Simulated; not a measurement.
## Carriers in SrC2

How do electrons and holes move in SrC2? Find the band edges, their curvature and the transport coefficients against doping.

Program: an electronic-structure code. Level of theory: DFT PBEsol, scalar-relativistic, plane waves, PAW; PAW set soft_1. Results are calculated unless marked as measured.

## 1. The structure

Symmetry: I4/mmm, No. 139, tetragonal system. The conventional cell has a = 4.114 Å, b = 4.114 Å, c = 6.766 Å, α = 90.00°, β = 90.00°, γ = 90.00°. Nearest to Sr lie 10 C at 2.79 to 2.97 Å. Nearest to C lie 1 C at 1.19 Å and 5 Sr at 2.79 to 2.97 Å. Farther neighbours are not listed.

Coordinates:

```cif
data_structure
_symmetry_space_group_name_H-M 'P 1'
_symmetry_Int_Tables_number 1
_cell_length_a 4.4619
_cell_length_b 4.4619
_cell_length_c 4.4619
_cell_angle_alpha 125.090
_cell_angle_beta 125.090
_cell_angle_gamma 81.389
_cell_volume 57.27
loop_
_atom_site_label
_atom_site_type_symbol
_atom_site_fract_x
_atom_site_fract_y
_atom_site_fract_z
_atom_site_occupancy
Sr1 Sr 0.00000 0.00000 0.00000 1
C2 C 0.41200 0.41200 0.00000 1
C3 C 0.58800 0.58800 0.00000 1
```

## 2. A first look on a coarse mesh

A cheap first run: it tells metal from semiconductor and sets the mesh and the occupations of what follows.

Input file input.yaml:

```yaml
crystal:
  lattice:
    - [-2.05715, 2.05715, 3.383]
    - [2.05715, -2.05715, 3.383]
    - [2.05715, 2.05715, -3.383]
  atoms:
    - { symbol: Sr, position: [0.0, 0.0, 0.0] }
    - { symbol: C, position: [0.412, 0.412, 0.0] }
    - { symbol: C, position: [0.588, 0.588, 0.0] }
kpoints:
  mp_grid: { grid: [6, 6, 6] }
hamiltonian:
  xc: pbesol
  pseudopotentials: { kind: paw, paw: { folder: soft_1 }, xc_functional: pbe }
scf:
  occupations: { method: gaussian, width: 0.05 }
output:
  forces: true
  stress: true
  eigenvalues: true
```

Run with:

```
dft run input.yaml --threads 4 --pin off --max-ram 10240MiB --backend cpu --events-out ev --progress --plain --runs-dir out
```

Numbers of over 12 decimals in the logs are rounded to 6 here.

The program printed:

```text
Engine: dft, aarch64-unknown-linux-gnu
Pseudopotentials: kind: paw
Pseudopotential: Sr, paw, valence charge 10, recommended cutoff 420 eV (normal), soft_1/Sr.paw
Pseudopotential: C, paw, valence charge 4, recommended cutoff 420 eV (normal), soft_1/C.paw
Functional definition: PBEsol
  exchange = pbesol_x
  correlation = pbesol_c
Crystal: 3 atoms, lattice volume = 57.266 Å³
Basis set: ecut = 420 eV, 1143 PW (Γ), exchange–correlation on 60×60×60 points (8 copies of the dense FFT grid, shifted against one another)
Bands: 13, of which v1, the nominal top of the filled ones, is band 9 counted from 1 (8 counted from 0)
Symmetry: 16 space group operations
Space group: I4/mmm (ITA 139), of the structure as read, at distance tolerance 3.9e-5 Å
k-points: 30 of 216
Non-local potential: Sr, projectors of the file, l = 0: 3, l = 1: 2, l = 2: 2
Non-local potential: C, projectors of the file, l = 0: 2, l = 1: 2, l = 2: 1
PAW form: soft (Blöchl's): semilocal exchange-correlation on the pseudo side does not see the compensation charge
PAW frozen core: Sr, regenerated for the run's functional, and the local potential with it (the file was generated under x = pbe(κ = 0.804, μ = 0.219515), c = pbe(β = 0.066725))
PAW frozen core: C, regenerated for the run's functional, and the local potential with it (the file was generated under x = pbe(κ = 0.804, μ = 0.219515), c = pbe(β = 0.066725))
PAW one-centre angular grid: Sr, 110 points (default); XC on 64 Gauss nodes
PAW one-centre angular grid: C, 110 points (default); XC on 64 Gauss nodes
Initial density: superposition of atomic densities (chi_scale 0.1, normalization cell, long waves kept (reshape's long-wave potential 0.00 eV rms))
Initial wavefunctions: pseudopotential atomic-orbital guess
Functional: x = pbesol(κ = 0.804, μ = 0.123457), c = pbesol(β = 0.046)
SCF iter   1: F=—  HF=-3986.529160 eV  |F-HF|=—  |Δ(HF+E_count)|=         —  Δρ=8.80e-2  dr2=4.26e0  ethr=3.10e-3  ⟨swp⟩=7.4  Hψ=2971  notcnv=0
preconditioner: auto → none  [insulator: Δε(μ)=3.111 eV  Ē_g=14.671 eV  σ=0.050 eV  W_gap=1.00  n_scr=14 (ndim 8)  ℏωp=19.6 eV  f_vac=0.000  D(μ)=0.00/eV (n_scr^D=0)  ε∞_Penn≈2.8]
SCF iter   2: F=—  HF=-3985.159114 eV  |F-HF|=—  |Δ(HF+E_count)|=    1.37e0  Δρ=2.86e-2  dr2=2.36e-1  ethr=3.10e-3  ⟨swp⟩=2.8  Hψ=943  notcnv=0
SCF iter   3: F=—  HF=-3985.108131 eV  |F-HF|=—  |Δ(HF+E_count)|=   5.10e-2  Δρ=8.73e-3  dr2=2.00e-2  ethr=1.31e-3  ⟨swp⟩=2.7  Hψ=718  notcnv=0
SCF iter   4: F=—  HF=-3985.109636 eV  |F-HF|=—  |Δ(HF+E_count)|=   1.50e-3  Δρ=1.04e-3  dr2=3.26e-4  ethr=1.11e-4  ⟨swp⟩=2.0  Hψ=659  notcnv=0
SCF iter   5: F=—  HF=-3985.109978 eV  |F-HF|=—  |Δ(HF+E_count)|=   3.43e-4  Δρ=1.74e-4  dr2=1.58e-5  ethr=1.81e-6  ⟨swp⟩=2.3  Hψ=573  notcnv=0
SCF iter   6: F=—  HF=-3985.109988 eV  |F-HF|=—  |Δ(HF+E_count)|=   9.59e-6  Δρ=1.66e-5  dr2=6.60e-8  ethr=5.56e-10  ⟨swp⟩=7.2  Hψ=2784  notcnv=0
SCF iter   7: F=-3985.109988 eV  HF=-3985.109988 eV  |F-HF|=2.39e-10  |Δ(HF+E_count)|=   3.34e-8  Δρ=1.95e-6  dr2=1.48e-9  ethr=3.67e-10  ⟨swp⟩=3.1  Hψ=1680  notcnv=0
SCF 1 converged in 7 iterations: F = -3985.109988 eV  dr2 = 1.48e-9
  greatest PAW one-centre occupation: 0.986 electrons in one spin orbital (limit 2), on the Sr atom at site 0 (counted from 0), in its partial waves of l = 0
SCF converged after 7 iterations
Free energy (F): -3985.109988 eV
Harris-Foulkes:  -3985.109988 eV  (|F-HF|=2.39e-10)
Internal energy: -3985.109988 eV  (E = F + TS)
E sigma→0 (E₀):  -3985.109988 eV
Fermi energy:    5.477437 eV
--- Per-component energies (eV) ---
  E_band       = -113.959031
  E_kinetic    = 403.065692
  E_local      = -931.138738  (includes V_loc(G=0)·N_el)
  E_nonlocal   = 285.333731
  E_hartree    = 228.139066
  E_xc         = -265.370809
  E_vxc        = -268.387557  (∫ρ·V_xc dr)
  E_paw        = -2832.521107  (= ΣΔE_a)
  E_vpaw       = -59.110099  (= ΣTr[D̂ρ^β])
  E_aug_tail   = 0.000020  (compensation charges beyond the density's cutoff)
  E_ewald      = -872.794393
  E_core_change = 0.176549  (= ΣΔE_core)
  E_smearing   = -0.000000  (= −TS)
  E_closure    = -0.000000  (closes the sum)
  Σ components = -3985.109988   (vs F -3985.109988, Δ=0.00e0)
--- Forces (eV/Å), atoms counted from 1 ---
  atom   1  Sr     0.00000000     0.00000000     0.00000000
  atom   2  C      0.00000000     0.00000000    -6.58660501
  atom   3  C     -0.00000000     0.00000000     6.58660501
  max |Σ_I F_I| component: 8.88e-16 eV/Å
--- Stress (GPa, compression-positive) ---
       -2.185341      -0.000000       0.000000
       -0.000000      -2.185341      -0.000000
        0.000000      -0.000000      19.302895
  P = ⅓ Tr σ = 4.9774 GPa (49.774 kbar)
--- Band table (eV; the first three rows and the last of 30) ---
  k-point 0: bands = [... 5 lower, 2.4249, 2.5942, 3.4950, 3.4950, 8.3476, 8.3476, 9.1590, 9.9349]
  k-point 1: bands = [... 5 lower, 2.1996, 2.4107, 3.3628, 3.3646, 7.6827, 9.3620, 10.0721, 10.6125]
  k-point 2: bands = [... 5 lower, 2.1848, 2.1986, 3.2227, 3.6390, 6.7528, 11.4216, 11.4954, 12.1012]
  k-point 29: bands = [... 5 lower, 1.2461, 3.1673, 3.1673, 4.5656, 7.8956, 10.5344, 11.9142, 12.0221]
```

It took 0.51 s on 4 threads of Arm Neoverse V2, shared host; peak memory 0.3 GiB; 1.5 s of CPU time.

This step gave:

- free energy: -3985.1100 eV
- pressure: 4.977 GPa
- energy per atom: -1328.3700 eV
- volume per atom: 19.09 Å³/atom
- VBM k: -0.5, -0.5, -0.5
- CBM k: 0, 0, -0.5
- gap on the ground-state mesh: 1.825 eV
- direct gap on the ground-state mesh: 2.558 eV

Force by atom:

```
atom  x (eV/Å)  y (eV/Å)  z (eV/Å)  size
 Sr1      0.00      0.00      0.00  0.00
  C2      0.00      0.00     -6.59  6.59
  C3      0.00      0.00      6.59  6.59
```

The cell starts compressed (5.0 GPa), and the mesh shows a gap of 1.82 eV.

## 3. The cell as tabulated

The cell keeps its given size, so that the results do not carry the functional's error in volume. The ions relax in it.

input.yaml, the sections that differ from step 2:

```yaml
kpoints:
  mp_grid: { grid: [10, 10, 10] }
scf:
  occupations: { method: gaussian, width: 0.02 }
output:
  forces: true
  stress: true
  eigenvalues: true
  populations: true
relax:
  adjacent_minimum: "off"
  f_tol: 0.001
  max_steps: 60
# crystal, hamiltonian: as in step 2
```

The program printed:

```text
Warning: output.stress: scf.convergence.dr2_threshold = 1e-9 eV (the default of a walk held to its f_tol) is looser than the 3e-10 eV advised for a printed stress (1e-10 eV for each atom of the cell: 3). What an SCF threshold leaves in a stress goes as its square root, and in the free energy as the threshold itself, and one threshold admits the most on a small cell: [figures from the program's tests cut] Every solve  [...]
[...]
Crystal: 3 atoms, lattice volume = 57.266 Å³
Basis set: ecut = 420 eV, 1143 PW (Γ), exchange–correlation on 60×60×60 points (8 copies of the dense FFT grid, shifted against one another)
Bands: 13, of which v1, the nominal top of the filled ones, is band 9 counted from 1 (8 counted from 0)
Symmetry: 16 space group operations
[...]
k-points: 102 of 1000
[...]
SCF iter   1: F=—  HF=-3986.529021 eV  |F-HF|=—  |Δ(HF+E_count)|=         —  Δρ=8.80e-2  dr2=4.25e0  ethr=3.10e-3  ⟨swp⟩=7.8  Hψ=10381  notcnv=0
[...]
SCF iter   7: F=-3985.109964 eV  HF=-3985.109964 eV  |F-HF|=6.96e-11  |Δ(HF+E_count)|=   3.37e-8  Δρ=2.03e-6  dr2=2.00e-9  ethr=3.96e-10  ⟨swp⟩=3.2  Hψ=5425  notcnv=0
SCF 1 converged in 7 iterations: F = -3985.109964 eV  dr2 = 2.00e-9
[...]
relax step   1: F+E_penalty+E_count = -3985.10996388 eV  Δ(F+E_penalty+E_count) = +0.000e0 eV  max|allowed force component| = 6.587e0 eV/Å  Δτ_max = 0.0000 Å  (7 SCF iters, dr2 threshold 1.00e-7 eV, accepted)
[...]
iter 1 solved again at ethr=6.73e-4 eV; its pass at ethr=3.10e-3 eV (dr2=1.21e-1 eV) is discarded
[...]
SCF iter   6: F=-3985.322518 eV  HF=-3985.322518 eV  |F-HF|=1.63e-9  |Δ(HF+E_count)|=   8.89e-8  Δρ=2.22e-6  dr2=1.28e-9  ethr=2.09e-10  ⟨swp⟩=2.5  Hψ=5239  notcnv=0
SCF 2 converged in 6 iterations: F = -3985.322518 eV  dr2 = 1.28e-9
relax step   2: F+E_penalty+E_count = -3985.32251786 eV  Δ(F+E_penalty+E_count) = -2.126e-1 eV  max|allowed force component| = 6.483e-1 eV/Å  Δτ_max = 0.0309 Å  (6 SCF iters, dr2 threshold 1.00e-4 eV, accepted)
SCF iter   1: F=—  HF=-3985.325623 eV  |F-HF|=—  |Δ(HF+E_count)|=         —  Δρ=1.54e-3  dr2=1.47e-3  ethr=9.18e-5  ⟨swp⟩=3.0  Hψ=3871  notcnv=0
[...]
SCF iter   6: F=-3985.325149 eV  HF=-3985.325149 eV  |F-HF|=1.27e-11  |Δ(HF+E_count)|=  9.76e-10  Δρ=3.83e-7  dr2=4.70e-11  ethr=1.36e-11  ⟨swp⟩=1.0  Hψ=3961  notcnv=0
SCF 3 converged in 6 iterations: F = -3985.325149 eV  dr2 = 4.70e-11
relax step   3: F+E_penalty+E_count = -3985.32514871 eV  Δ(F+E_penalty+E_count) = -2.631e-3 eV  max|allowed force component| = 7.773e-2 eV/Å  Δτ_max = 0.0036 Å  (6 SCF iters, dr2 threshold 2.63e-5 eV, accepted)
[...]
relax step   4: F+E_penalty+E_count = -3985.32518280 eV  Δ(F+E_penalty+E_count) = -3.409e-5 eV  max|allowed force component| = 2.871e-2 eV/Å  Δτ_max = 0.0007 Å  (6 SCF iters, dr2 threshold 3.78e-7 eV, accepted)
[...]
relax step   5: F+E_penalty+E_count = -3985.32518822 eV  Δ(F+E_penalty+E_count) = -5.420e-6 eV  max|allowed force component| = 3.113e-5 eV/Å  Δτ_max = 0.0002 Å  (6 SCF iters, dr2 threshold 5.15e-8 eV, accepted)
[...]
SCF iter   6: F=-3985.325188 eV  HF=-3985.325188 eV  |F-HF|=4.55e-13  |Δ(HF+E_count)|=  4.55e-13  Δρ=2.93e-9  dr2=1.42e-15  ethr=1.00e-12  ⟨swp⟩=1.2  Hψ=3096  notcnv=0
SCF 6 converged in 6 iterations: F = -3985.325188 eV  dr2 = 1.42e-15
relax step   6: F+E_penalty+E_count = -3985.32518822 eV  Δ(F+E_penalty+E_count) = +0.000e0 eV  max|allowed force component| = 3.101e-5 eV/Å  Δτ_max = 0.0000 Å  (6 SCF iters, accepted)
SCF converged after 6 iterations
Free energy (F): -3985.325188 eV
[...]
Internal energy: -3985.325188 eV  (E = F + TS)
E sigma→0 (E₀):  -3985.325188 eV
Fermi energy:    5.417597 eV
[...]
--- Forces (eV/Å), atoms counted from 1 ---
  atom   1  Sr     0.00000000    -0.00000000     0.00000000
  atom   2  C      0.00000000     0.00000000     0.00003101
  atom   3  C     -0.00000000    -0.00000000    -0.00003101
  max |Σ_I F_I| component: 1.39e-17 eV/Å
--- Stress (GPa, compression-positive) ---
       -1.784475      -0.000000       0.000000
       -0.000000      -1.784475      -0.000000
        0.000000      -0.000000      -1.074203
  P = ⅓ Tr σ = -1.5477 GPa (-15.477 kbar)
--- Band table (eV; the first three rows and the last of 102) ---
  k-point 0: bands = [... 5 lower, 2.3166, 2.4637, 3.7982, 3.7982, 8.0778, 8.0778, 9.2171, 9.8883]
  k-point 1: bands = [... 5 lower, 2.2400, 2.4173, 3.6250, 3.7379, 7.8137, 8.4481, 9.5685, 10.2349]
  k-point 2: bands = [... 5 lower, 2.0825, 2.2747, 3.5042, 3.6182, 7.2471, 9.4364, 10.5078, 10.7941]
  k-point 101: bands = [... 5 lower, 0.9948, 3.4187, 3.4187, 4.6065, 7.9339, 10.5167, 11.5408, 11.5408]
--- Relaxed structure (6 steps of the walk, 6 accepted, 0 SCFs on fresh bases) ---
  F+E_penalty+E_count = -3985.32518822 eV   max|allowed force component| = 3.101e-5 eV/Å
  atoms:
    - { symbol: Sr, position: [-2.563883352020124e-19, -2.5638833520203963e-19, 0] }
    - { symbol: C, position: [0.406823, 0.406823, 0] }
    - { symbol: C, position: [0.593177, 0.593177, 0] }
--- Löwdin populations: 3 sites ---
  site symbol       q [e]
     0     Sr      8.3969
     1      C      4.6956
     2      C      4.6956
  spilling = 0.011774 (of n_electrons = 18.000000)
```

Elapsed: 5.3 s, on 4 threads; peak memory 0.39 GiB.

Step by step:

```
step  energy less that of the first step (eV)  largest force component (eV/Å)
   1                                   0.0000                          6.5868
   2                                  -0.2126                          0.6483
   3                                  -0.2152                          0.0777
   4                                  -0.2152                          0.0287
   5                                  -0.2152                          0.0000
   6                                  -0.2152                          0.0000
```

The run keeps the 16 symmetry operations that it works with, so distortions that break them were not tested.

The atoms that moved most (Å):

```
atom     dx     dy      dz  length
  C3  0.000  0.000   0.035   0.035
  C2  0.000  0.000  -0.035   0.035
```

Final coordinates:

```
Sr C
1.0
    -2.05715    2.05715    3.38300
     2.05715   -2.05715    3.38300
     2.05715    2.05715   -3.38300
Sr C
1 2
Cartesian
  0.0000 0.0000 0.0000
  0.0000 0.0000 2.7526
  0.0000 0.0000 4.0134
```

Numbers from this step:

- free energy: -3985.3252 eV
- pressure: -1.548 GPa
- energy per atom: -1328.4417 eV
- VBM k: 0.4, 0.4, -0.4
- gap on the ground-state mesh: 1.551 eV
- direct gap on the ground-state mesh: 2.367 eV

The relaxation ends 72 meV an atom lower, with a largest force component of 3.1e-5 eV/Å.

## 4. Bands over the whole zone

A mesh of 14×14×14 points at fixed density shows where the extrema lie and feeds the interpolation.

Input file input.yaml:

```yaml
crystal:
  lattice:
    - [-2.05715, 2.05715, 3.383]
    - [2.05715, -2.05715, 3.383]
    - [2.05715, 2.05715, -3.383]
  atoms:
    - { symbol: Sr, position: [0.0, 0.0, 0.0] }
    - { symbol: C, position: [0.4068229857, 0.4068229857, 0.0] }
    - { symbol: C, position: [0.5931770143, 0.5931770143, 0.0] }
kpoints:
  mp_grid: { grid: [10, 10, 10] }
  band_path:
    path:
      - [[0.0, 0.0, 0.0], [0.0, 0.0, 0.5], [0.25, 0.25, 0.25], [0.0, 0.5, 0.0], [0.0, 0.0, 0.0], [0.5, 0.5, -0.5], [0.3424417, 0.6575583, -0.3424417]]
      - [[-0.3424417, 0.3424417, 0.3424417], [0.0, 0.0, 0.0]]
      - [[0.0, 0.0, 0.5], [-0.1848834, 0.1848834, 0.5]]
      - [[0.5, 0.5, -0.1848834], [0.5, 0.5, -0.5]]
    npoints: 8
hamiltonian:
  xc: pbesol
  pseudopotentials: { kind: paw, paw: { folder: soft_1 }, xc_functional: pbe }
scf:
  occupations: { method: gaussian, width: 0.01 }
  n_extra_bands: 9
output:
  eigenvalues: true
  boltztrap: { nscf_kmesh: [14, 14, 14] }
checkpoint:
  read: start.run
  write: ck
  compress: false
  write_wavefunctions: false
  write_every: 100000
```

The program printed:

```text
Warning: checkpoint.read: basis.xc_grid differs: saved 2, current 1 (points along each axis for each point of the dense box; where the key is left out runs that use forces, runs that use the stress, dielectric runs by a finite field, finite-displacement phonons, runs of phonons.displacement_patterns under a GGA or a meta-GGA, phonons by method: dfpt, dielectric runs by the response, runs on support functions, runs on [...]
[...]
Crystal: 3 atoms, lattice volume = 57.266 Å³
Basis set: ecut = 420 eV, 1143 PW (Γ)
Bands: 18, of which v1, the nominal top of the filled ones, is band 9 counted from 1 (8 counted from 0)
Symmetry: 16 space group operations
[...]
k-points: 102 of 1000
[...]
SCF iter   1: F=—  HF=-3985.325193 eV  |F-HF|=—  |Δ(HF+E_count)|=         —  Δρ=1.12e-5  dr2=3.20e-8  ethr=7.43e-6  ⟨swp⟩=3.6  Hψ=18662  notcnv=0
eigensolver tolerance schedule: the retry pair's looser diagonalisation over-reported the residual by 41805.98 of it (diagonalisation noise at an unbounded share of the residual, at the tolerance the schedule requests for it); recorded, not acted on — ethr = c·dr2/N_el stays at c = 1.0e-1
[...]
SCF iter   2: F=—  HF=-3985.325194 eV  |F-HF|=—  |Δ(HF+E_count)|=   1.08e-6  Δρ=6.57e-6  dr2=1.16e-8  ethr=1.78e-10  ⟨swp⟩=4.9  Hψ=4569  notcnv=0
[...]
SCF iter   6: F=-3985.325194 eV  HF=-3985.325194 eV  |F-HF|=1.29e-10  |Δ(HF+E_count)|=  1.02e-10  Δρ=9.85e-7  dr2=2.46e-10  ethr=3.09e-12  ⟨swp⟩=1.3  Hψ=4197  notcnv=0
SCF 1 converged in 6 iterations: F = -3985.325194 eV  dr2 = 2.46e-10
[...]
NSCF: frozen V_eff on 76 k-points
[...]
SCF converged after 6 iterations
Free energy (F): -3985.325194 eV
[...]
Internal energy: -3985.325194 eV  (E = F + TS)
E sigma→0 (E₀):  -3985.325194 eV
Fermi energy:    5.417610 eV
[...]
--- Band table (eV; the first three rows and the last of 102) ---
  k-point 0: bands = [... 5 lower, 2.3166, 2.4637, 3.7982, 3.7982, 8.0778, 8.0778, 9.2171, 9.8883, ... 5 higher]
  k-point 1: bands = [... 5 lower, 2.2400, 2.4173, 3.6251, 3.7379, 7.8137, 8.4481, 9.5685, 10.2349, ... 5 higher]
  k-point 2: bands = [... 5 lower, 2.0825, 2.2747, 3.5042, 3.6182, 7.2471, 9.4364, 10.5078, 10.7941, ... 5 higher]
  k-point 101: bands = [... 5 lower, 0.9948, 3.4187, 3.4187, 4.6065, 7.9339, 10.5167, 11.5408, 11.5408, ... 5 higher]
```

It took 3 s on 4 threads; peak memory 0.37 GiB.

The electronic bands at the labelled points (eV, zero at the Fermi level of the run; v1 is the highest filled band, c1 the lowest empty one):

```
     point     v4     v3     v2     v1    c1    c2    c3    c4
         Γ  -3.10  -2.95  -1.62  -1.62  2.66  2.66  3.80  4.47
   halfway  -3.41  -3.18  -1.87  -1.85  1.54  4.65  5.65  5.70
         X  -3.55  -2.67  -1.94  -1.59  0.78  5.31  6.57  7.72
   halfway  -3.82  -2.61  -2.12  -1.21  1.31  4.23  6.69  7.66
         P  -4.04  -2.42  -2.42  -0.89  2.61  2.61  6.88  7.56
   halfway  -4.30  -2.66  -2.42  -1.00  3.16  3.37  6.68  7.30
         N  -4.54  -2.91  -2.41  -1.10  4.00  5.07  5.61  6.24
   halfway  -4.07  -2.54  -2.05  -1.57  3.02  3.48  4.65  5.73
         Γ  -3.10  -2.95  -1.62  -1.62  2.66  2.66  3.80  4.47
   halfway  -4.46  -1.86  -1.86  -1.04  3.05  4.16  4.16  4.97
         M  -4.42  -2.00  -2.00  -0.81  2.52  5.10  6.12  6.12
   halfway  -4.37  -2.34  -2.11  -0.89  3.01  5.65  5.66  6.07
         S  -4.21  -2.95  -2.31  -1.11  4.26  4.54  5.49  6.93
jump to S0  -4.21  -2.95  -2.31  -1.11  4.26  4.54  5.49  6.93
   halfway  -3.54  -3.27  -2.19  -1.74  2.80  3.47  5.54  6.26
         Γ  -3.10  -2.95  -1.62  -1.62  2.66  2.66  3.80  4.47
 jump to X  -3.55  -2.67  -1.94  -1.59  0.78  5.31  6.57  7.72
   halfway  -3.68  -2.65  -2.21  -1.45  1.17  5.37  6.79  6.94
         R  -3.95  -2.57  -2.56  -1.26  2.21  5.55  5.63  6.65
 jump to G  -3.95  -2.57  -2.56  -1.26  2.21  5.55  5.63  6.65
   halfway  -4.31  -2.47  -2.24  -0.95  3.48  4.75  5.84  5.95
         M  -4.42  -2.00  -2.00  -0.81  2.52  5.10  6.12  6.12
```

The electronic bands as a text plot (rows in eV, shown from -4.5 to 4.5 only; labels by their first letter):

```
    4.3 |+ +              +   + +  +   +       + +   + +
    3.9 |++ +       +    + +++   ++++           + +   ++     +
    3.5 |                ++   ++     ++       +  + +        + +
    3.2 |  +         +  +      ++    +++     +    + +
    2.8 |++           +++       +++++   ++  +      +++++       +
    2.4 | ++         +                    ++                    +
    2.0 |   +                                              +
    1.7 |    +      +                                     +
    1.3 |     +                                          +
    0.9 |      +++++                                    +
    0.5 |
    0.2 |
   -0.2 |
   -0.6 |                                *
   -1.0 |           **********         ** ******            *****
   -1.4 |          *          *       *         **       ***
   -1.7 |**********            *********          *******
   -2.1 |   *  ******          *        *******    **   **    ***
   -2.5 |          ***************  *        ******      ******
   -2.9 |***   ****      ******   **           *     ****
   -3.2 |******                   **            ********
   -3.6 |     ******             *  *             **    **
   -4.0 |           ****       **    *          **        ***
   -4.4 |               *******       **********             ****
         Γ       X   P      N      Γ       M  S|S      Γ|XR|G   M
```

The path shows an indirect gap of 1.55 eV (valence top between Γ and M, conduction bottom at X). The least direct gap is 2.37 eV.

(Part 1 of 3 ends here.)

[Launcher and loader lines and one remark on files are left out of these logs.]

[Logs are printed without paths, hosts, clocks, repeated set-up lines and the standing remarks that a program may print on its own settings, such as how far it seeks lower states.]

[Hosts, paths, dates, database ids (printed as entryN), source tags and the programs' standing remarks are cut or masked in the printed files.]
